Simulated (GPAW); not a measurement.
# Monolayer T-MgBr2: surface electronic structure, part 2 of 3

Wanted: the bands by layer, the work function or ionisation potential, and valence spectra of monolayer T-MgBr2.

GPAW 26.7.0; DFT, PBEsol, PAW datasets of GPAW, plane waves, scalar-relativistic.

So far: Set-up; Relaxation.

**2. Relaxation (continued)**

Step by step:

| step | energy less that of the first step (eV) | largest force (eV/Å) |
| --- | --- | --- |
| 1 | 0.0000 | 0.3289 |
| 2 | -0.0030 | 0.3106 |
| 3 | -0.0149 | 0.1704 |
| 4 | -0.0193 | 0.0114 |

The atoms that moved most (Å):

| atom | dx | dy | dz | length |
| --- | --- | --- | --- | --- |
| Br3 | 0.000 | 0.000 | 0.056 | 0.056 |
| Br1 | 0.000 | 0.000 | -0.056 | 0.056 |

Final coordinates:

```xyz
3
Lattice="3.8100 0.0000 0.0000 -1.9050 3.2996 0.0000 0.0000 0.0000 18.1300" Properties=species:S:1:pos:R:3
Br    0.0000    2.1997   10.5738
Mg    0.0000    0.0000    9.0650
Br    1.9050    1.0999    7.5562
```

This step gave:

| Quantity | Value |
| --- | --- |
| free energy | -9.963 eV |
| Fermi energy | -1.997 eV |
| gap on the k-mesh | 4.830 eV |
| ionisation potential, upper face | 7.340 eV |
| upper vacuum level less the lowest empty level (Kohn–Sham affinity) | 2.510 eV |
| ionisation potential, lower face | 7.340 eV |

The relaxation ends 6.4 meV an atom lower, with a reported largest force of 0.011 eV/Å.

**3. Bands by layer**

The main run: bands along the zone's path, the DOS and the planar potential.

run.py reads:

```python
import json
import numpy as np
from ase import Atoms
from ase.parallel import paropen
from gpaw import GPAW, PW, FermiDirac, Mixer, MixerDif, setup_paths

setup_paths.insert(0, '.')
atoms = Atoms(['Br', 'Mg', 'Br'],
              cell=[[3.81, 0.0, 0.0], [-1.905, 3.299557, 0.0], [0.0, 0.0, 18.13]],
              scaled_positions=[[0.333333, 0.666667, 0.58322], [-0.0, -0.0, 0.5], [0.666667, 0.333333, 0.41678]],
              pbc=(True, True, True))
params = dict(mode=PW(420),
              xc='PBEsol',
              kpts={'size': (12, 12, 1), 'gamma': True},
              occupations=FermiDirac(0.02),
              nbands=-8,
              maxiter=200,
              txt='gs.txt',
              mixer=Mixer(0.05, 8, 80))
atoms.calc = calc = GPAW(**params)
atoms.get_potential_energy()
ef = calc.get_fermi_level()
nk, ns = len(calc.get_ibz_k_points()), calc.get_number_of_spins()
out = dict(free=atoms.get_potential_energy(force_consistent=True), ef=ef, nel=calc.get_number_of_electrons(), cell=atoms.cell[:], frac=atoms.get_scaled_positions(wrap=False),
           eig=[[calc.get_eigenvalues(k, s) for k in range(nk)] for s in range(ns)], forces=atoms.get_forces(apply_constraint=False))
out['v'] = calc.get_electrostatic_potential().mean(axis=(0, 1))
out['site_potential'] = calc.get_atomic_electrostatic_potentials()
dos = calc.dos(shift_fermi_level=False)
e = ef + np.arange(-30, 12, 0.05)
out['e'], out['dos'] = e - ef, dos.raw_dos(e, width=0.12)
kpts = [[0.333333, 0.333333, 0.0], [0.316667, 0.316667, 0.0], [0.3, 0.3, 0.0], [0.283333, 0.283333, 0.0], ..., [0.35, 0.3, 0.0]]  # list cut here
bands = calc.fixed_density(kpts=kpts, symmetry='off', txt='bands.txt', convergence={'bands': -2})
out['band_e'] = [[bands.get_eigenvalues(k, s) for k in range(len(kpts))] for s in range(ns)]
bands.write('bands.gpw', mode='all')
with paropen('out.json', 'w') as f:
    json.dump(out, f, default=lambda a: a.tolist())
```

Command:

```bash
gpaw-setup -f PBEsol Br > setup.log
gpaw-setup -f PBEsol Mg > setup.log
OMP_NUM_THREADS=1 mpirun -n 4 gpaw python run.py > run.log
```

Numbers of over 12 decimals in the logs are rounded to 6 here.

Output:

```text
__  _  _
 | _ |_)|_||  |
 |__||  | ||/\| - 26.7.0

units:  Angstrom and eV
cores:  4
OpenMP: True

Versions:

Paths:

Git-hashes:

OMP_NUM_THREADS: 1

Environment variables:
  GPAW_CPUPY:          False
  GPAW_DEBUG:          False
  GPAW_MPI_BACKEND:    cgpaw
  GPAW_MPI_OPTIONS:    None
  GPAW_NO_C_EXTENSION: False
  GPAW_NO_GPU_MPI:     False
  GPAW_TRACE:          False
  GPAW_USE_GPUS:       False

Input parameters:
  mode=PW(ecut=420.0),
  kpts=MonkhorstPack(size=(12, 12, 1), gamma=True),
  maxiter=200,
  mixer=Pulay(name='pulay', nmaxold=8, beta=0.05, weight=80, sigma=0.015, g_ss=None),
  nbands=-8,
  occupations=Occupations(name='fermi-dirac', width=0.02, fixmagmom=False),
  xc=XC(name='PBEsol')

Diagonalizing LCAO Hamiltonian
Converting LCAO to pw mode

         Br

       Mg
             Br

Atoms  # Å, Bohr magnetons
|   | symbol |         x |        y |         z |    initial magnetic moments |
|---|--------|-----------|----------|-----------|-----------------------------|
| 0 |     Br | -0.000002 | 2.199706 | 10.573779 | ( 0.0000,  0.0000,  0.0000) |
| 1 |     Mg |  0.000000 | 0.000000 |  9.065000 | ( 0.0000,  0.0000,  0.0000) |
| 2 |     Br |  1.905002 | 1.099851 |  7.556221 | ( 0.0000,  0.0000,  0.0000) |

Unit cell  # Å
| periodic |         x |        y |         z |   lengths |     angles |
|----------|-----------|----------|-----------|-----------|------------|
|      yes |  3.810000 | 0.000000 |  0.000000 |  3.810000 |  90.000000 |
|      yes | -1.905000 | 3.299557 |  0.000000 |  3.810000 |  90.000000 |
|      yes |  0.000000 | 0.000000 | 18.130000 | 18.130000 | 119.999998 |

Number of symmetries: 2
Symmetry operations  # r_c * U_cc + t_c -> r_c
|   | kind |            matrix            |
|---|------|------------------------------|
| 0 |  E   |  1, 0, 0,  0, 1, 0,  0, 0, 1 |
| 1 |  i   | -1, 0, 0,  0,-1, 0,  0, 0,-1 |

BZ-sampling:
  Number of BZ points: 144
  Number of IBZ points: 74

  Monkhorst-Pack size: [12, 12, 1]
  Monkhorst-Pack shift: [0.041667, 0.041667, 0.0]

K-points  # in reciprocal-cell coordinates
|     |                                coordinates |     weight |
|-----|--------------------------------------------|------------|
|   0 | ( -0.00000000,  -0.00000000,   0.00000000) | 0.00694444 |
|   1 | ( -0.00000000,   0.08333333,   0.00000000) | 0.01388889 |
|   2 | ( -0.00000000,   0.16666667,   0.00000000) | 0.01388889 |
|   3 | ( -0.00000000,   0.25000000,   0.00000000) | 0.01388889 |
|   4 | ( -0.00000000,   0.33333333,   0.00000000) | 0.01388889 |
|   5 | ( -0.00000000,   0.41666667,   0.00000000) | 0.01388889 |
|   6 | ( -0.00000000,   0.50000000,   0.00000000) | 0.00694444 |
|   7 | (  0.08333333,  -0.41666667,   0.00000000) | 0.01388889 |
|   8 | (  0.08333333,  -0.33333333,   0.00000000) | 0.01388889 |
|   9 | (  0.08333333,  -0.25000000,   0.00000000) | 0.01388889 |
| ... |                                            |            |
|  73 | (  0.50000000,   0.50000000,   0.00000000) | 0.00694444 |

Plane wave coefficients: 4495
Cutoff: 420.0 eV

Spin-components: 1 (collinear spins)
Bands:           20
Projectors:      15
Spin-degeneracy: 2
Datatype:        complex128

  Storage: CPU
  Wave functions: 104_878_720 bytes (26_219_680 per core)
  Projectors: 115_366_592 bytes (28_841_648 per core)

Parallelization:
  kpt:    4
  domain: 1
  band:   1

Density:
  Valence electrons: 24.0
  Components: 1
  Grid points: [20 20 90]
  Charge: 0.0  # |e|

Potential:
  Grid points: [20 20 90]

species:
  Br:
    name:    Bromine
    Z:       35.0
    valence: 7
    core:    28
    charge:  0.0  # [|e|]
    compensation charges:
      type: gauss
      rc: 0.35  # [Å]
      lmax: 2
    cutoffs:
      filter: 1.98  # [Å]
      core: 2.38  # [Å]
    projectors
    | kind |    occ | energy [eV] | rcut [Å] |
    |------|--------|-------------|----------|
    |   4s |  2.000 |     -20.120 |    1.111 |
    |   4p |  5.000 |      -7.856 |    1.111 |
    |    s |        |       7.091 |    1.111 |
    |    p |        |      19.355 |    1.111 |
    |    d |        |       0.000 |    1.111 |

    Using partial waves for Br as LCAO basis

  Mg:
    name:    Magnesium
    Z:       12.0
    valence: 10
    core:    2
    charge:  0.0  # [|e|]
    compensation charges:
      type: gauss
      rc: 0.33  # [Å]
      lmax: 2
    cutoffs:
      filter: 1.86  # [Å]
      core: 0.54  # [Å]
    projectors
    | kind |    occ | energy [eV] | rcut [Å] |
    |------|--------|-------------|----------|
    |   2s |  2.000 |     -79.588 |    1.090 |
    |   3s |  2.000 |      -4.679 |    1.090 |
    |   2p |  6.000 |     -46.550 |    1.085 |
    |   3p |  0.000 |      -1.306 |    1.085 |
    |    d |        |       0.000 |    1.037 |

    Using partial waves for Mg as LCAO basis

Reference energy: -147148.398459  # eV

eigensolver:
  PPCG
  Converge bands: occupied
  niter=2

density mixing:
  Pulay-Mixer
  Linear mixing parameters: 0.05
  Old densities: 8
  Fourier metric: weight=80, sigma=0.015

occupation numbers:
  Fermi-Dirac:
    width: 0.0200  # eV

poisson solver:
  ecut: 3360.0  # eV

xc functional:
  name: PBEsol with 2 nearest neighbor stencil

Initialization done in: 2.408 s

convergence criteria:
- Maximum [total energy] change in last 3 cyles: 0.0005 eV / valence electron
- Maximum integral of absolute [dens]ity change: 0.0001 electrons / valence electron
- Maximum integral of absolute [eigenst]ate change: 4e-08 eV^2 / valence electron
maximum number of iterations: 200

SCF iterations
|iter     |     time |      energy | eigst |  dens |
|---------|----------|-------------|-------|-------|
|iter:   1|       0s |  -10.111488 | -0.38 |       |
|iter:   2|       1s |  -10.087101 | -1.86 | -1.34 |
|iter:   3|       3s |   -9.964329 | -1.88 | -1.38 |
|iter:   4|       4s |   -9.964067 | -2.64 | -1.70 |
|iter:   5|       6s |   -9.964931c| -2.57 | -1.80 |
|iter:   6|       7s |   -9.964841c| -3.16 | -2.23 |
|iter:   7|       9s |   -9.963709c| -3.82 | -2.56 |
|iter:   8|      10s |   -9.963705c| -4.53 | -3.18 |
|iter:   9|      12s |   -9.963703c| -4.94 | -3.44 |
|iter:  10|      13s |   -9.963706c| -5.39 | -3.93 |
|iter:  11|      15s |   -9.963704c| -5.73 | -4.00 |
|iter:  12|      16s |   -9.963704c| -6.17 | -4.84c|
|iter:  13|      18s |   -9.963704c| -6.51 | -5.24c|
|iter:  14|      19s |   -9.963704c| -6.92 | -5.75c|
|iter:  15|      21s |   -9.963704c| -7.30 | -5.79c|
|iter:  16|      22s |   -9.963704c| -7.69c| -6.19c|

Converged in 16 steps
SCF loop duration: 23.642 s (1.478 s/step)
Energy contributions relative to reference atoms: (reference = -147148.398459)

Energy contributions:
  Kinetic:          12.617961
  Coulomb:         -11.626879
  Zero:             -0.115233
  External:          0.000000
  Xc:              -10.839554
  Entropy:          -0.000000
  Spinorbit:         0.000000
  ----------------------------
  Free energy:      -9.963704
  Extrapolated:     -9.963704

dipole moment: (-2.733870, -4.735202, -0.000027)  # |e|*Ang

Fermi level: -1.942
Eigenvalues  # (at kpt = [-0.000, -0.000, 0.000])
| band index |      eig [eV] | occ [0-2] |
|------------|---------------|-----------|
|          0 |       -78.331 |     2.000 |
|        ... |               |           |
|          4 |       -18.095 |     2.000 |
|          5 |       -17.568 |     2.000 |
|          6 |        -7.378 |     2.000 |
|          7 |        -4.979 |     2.000 |
|          8 |        -4.755 |     2.000 |
|          9 |        -4.755 |     2.000 |
|         10 |        -4.429 |     2.000 |
|         11 |        -4.429 |     2.000 |
|         12 |         0.402 |     0.000 |
|         13 |         1.527 |     0.000 |
|         14 |         2.684 |     0.000 |
|         15 |         2.740 |     0.000 |
|         16 |         3.724 |     0.000 |
|         17 |         4.534 |     0.000 |
|         18 |         4.534 |     0.000 |
|         19 |         4.820 |     0.000 |

Gap: 4.831 eV
Transition (v -> c):
  (s=0, k=0, n=11, [-0.00, -0.00, 0.00]) -> (s=0, k=0, n=12, [-0.00, -0.00, 0.00])
No difference between direct/indirect transitions

Forces  # eV/Ang
|        x |        y |        z |
|----------|----------|----------|
|  0.00001 | -0.00000 | -0.00860 |  # Br   0
|  0.00000 |  0.00000 |  0.00000 |  # Mg   1
| -0.00001 |  0.00000 |  0.00860 |  # Br   2

Force computation time: 0.127  # s
```

Elapsed: 44 s, on 4 MPI ranks of Intel Xeon Platinum 8488C (Sapphire Rapids), shared host.

This step gave:

```
free energy                                                         : -9.964 eV
Fermi energy                                                        : -1.942 eV
gap on the k-mesh                                                   : 4.831 eV
ionisation potential, upper face                                    : 7.341 eV
upper vacuum level less the lowest empty level (Kohn–Sham affinity) : 2.511 eV
ionisation potential, lower face                                    : 7.341 eV
```

A(k,E), total over k along the path and E. Zero: valence-band maximum.

Ten even steps from '_' (0.02 eV⁻¹) to '@' (4.47 eV⁻¹), each cell a mean:
```
________....--==++++++++++++++====::....::::--------..______
::::::::::::::::..::::......::--::::--::::::::::..____..::::
______________..::....::::::....::::::::::..____..::::..____
__________________::::..__..::::________..::::::::..________
____________________..::::::..______________________________
____________________________________________________________
____________________________________________________________
____________________________________________________________
____________________________________________________________
____________________________________________________________
____________________________________________________________
____________________________________________________________
______________....::--==++++--::::....______________________
----------==++##%%%%@@@@@@@@@@@@##****++++++++======--------
------==++++==--==++--::..::--====++========++++++====------
::------::----==--..__________..::--::------::::--====----::
======--------..__________________..--::..__________..--====
++====------::::::::::......::::::::::------::::::::----==++
..::::::....________............______..::------------::::..
____________________________________________________________
____________________________________________________________
____________________________________________________________
```
Columns: k along the path (Å⁻¹) from 0 to 2.60; rows upwards: E (eV) from -5.21 to 7.33.

A(k,E), top over k along the path and E. Zero: valence-band maximum.

Values in eV⁻¹, 12 rows by 16 columns, each cell a mean:
```
0.15 0.16 0.23 0.44 0.50 0.51 0.41 0.45 0.50 0.37 0.31 0.36 0.40 0.32 0.11 0.14
0.07 0.07 0.05 0.08 0.23 0.25 0.28 0.26 0.25 0.22 0.21 0.20 0.19 0.19 0.15 0.08
0.01 0.01 0.01 0.01 0.02 0.14 0.24 0.21 0.05 0.02 0.02 0.03 0.05 0.03 0.01 0.01
0.01 0.01 0.01 0.01 0.01 0.02 0.02 0.02 0.01 0.01 0.01 0.01 0.01 0.01 0.01 0.01
0.01 0.01 0.01 0.01 0.01 0.01 0.02 0.02 0.01 0.01 0.01 0.01 0.01 0.01 0.01 0.01
0.01 0.01 0.01 0.02 0.02 0.03 0.03 0.03 0.02 0.02 0.02 0.02 0.01 0.01 0.01 0.01
0.03 0.04 0.05 0.07 0.11 0.22 0.36 0.29 0.17 0.11 0.07 0.06 0.05 0.04 0.04 0.03
0.50 0.50 0.64 0.80 0.94 1.16 1.09 1.15 1.06 0.85 0.75 0.69 0.67 0.60 0.53 0.51
0.41 0.51 0.49 0.50 0.44 0.13 0.07 0.09 0.27 0.46 0.41 0.43 0.44 0.51 0.52 0.41
0.68 0.55 0.47 0.33 0.23 0.21 0.20 0.20 0.22 0.28 0.43 0.34 0.30 0.31 0.45 0.67
0.08 0.09 0.07 0.04 0.03 0.04 0.05 0.04 0.04 0.04 0.07 0.20 0.25 0.24 0.17 0.08
0.01 0.01 0.01 0.01 0.01 0.01 0.01 0.01 0.01 0.01 0.01 0.02 0.02 0.02 0.02 0.01
```
Columns: k along the path (Å⁻¹) from 0 to 2.60; rows upwards: E (eV) from -5.21 to 7.33.

A(k,E), middle over k along the path and E. Zero: valence-band maximum.

Ten even steps from '_' (0.004 eV⁻¹) to '@' (0.450 eV⁻¹), each cell a mean:
```
......::--==****++--::......::----------==**%%%%@@%%==......
@@@@@@@@@@%%##==..::::______::::::==++++++++++==--..::**@@@@
::::::::......--==::..::::::....==++**##**--::..::**%%++--::
__________________----......--==..____..::++####**--..______
____________________..--==--..______________________________
____________________________________________________________
____________________________________________________________
____________________________________________________________
____________________________________________________________
____________________________________________________________
____________________________________________________________
____________________________________________________________
__________________....::::::......__________________________
------------==++++++**########**++++================--------
==========----::--==--::....--==------====++**##**==========
....::----======--..__________..----::----====--==**++--::..
++++**++====--::..______________..::==::....______..::==++++
%%##++++++++**####****++++++****####****++==------====++**%%
::--------::....::::--======--::::..::--==++++==========--::
____________________________________________........________
____________________________________________________________
____________________________________________________________
```
Columns: k along the path (Å⁻¹) from 0 to 2.60; rows upwards: E (eV) from -5.21 to 7.33.

(Part 2 of 3 ends here.)

[Logs are printed without paths, hosts, clocks, repeated set-up lines and the standing remarks that a program may print on its own settings, such as how far it seeks lower states.]

[Hosts, paths, dates, database ids (printed as entryN), source tags and the programs' standing remarks are cut or masked in the printed files.]

[Maps of the electrostatic potential energy from the unnamed code leave out the sawtooth potential of an applied field or a dipole correction, so their vacuum need not be flat; work functions include it.]
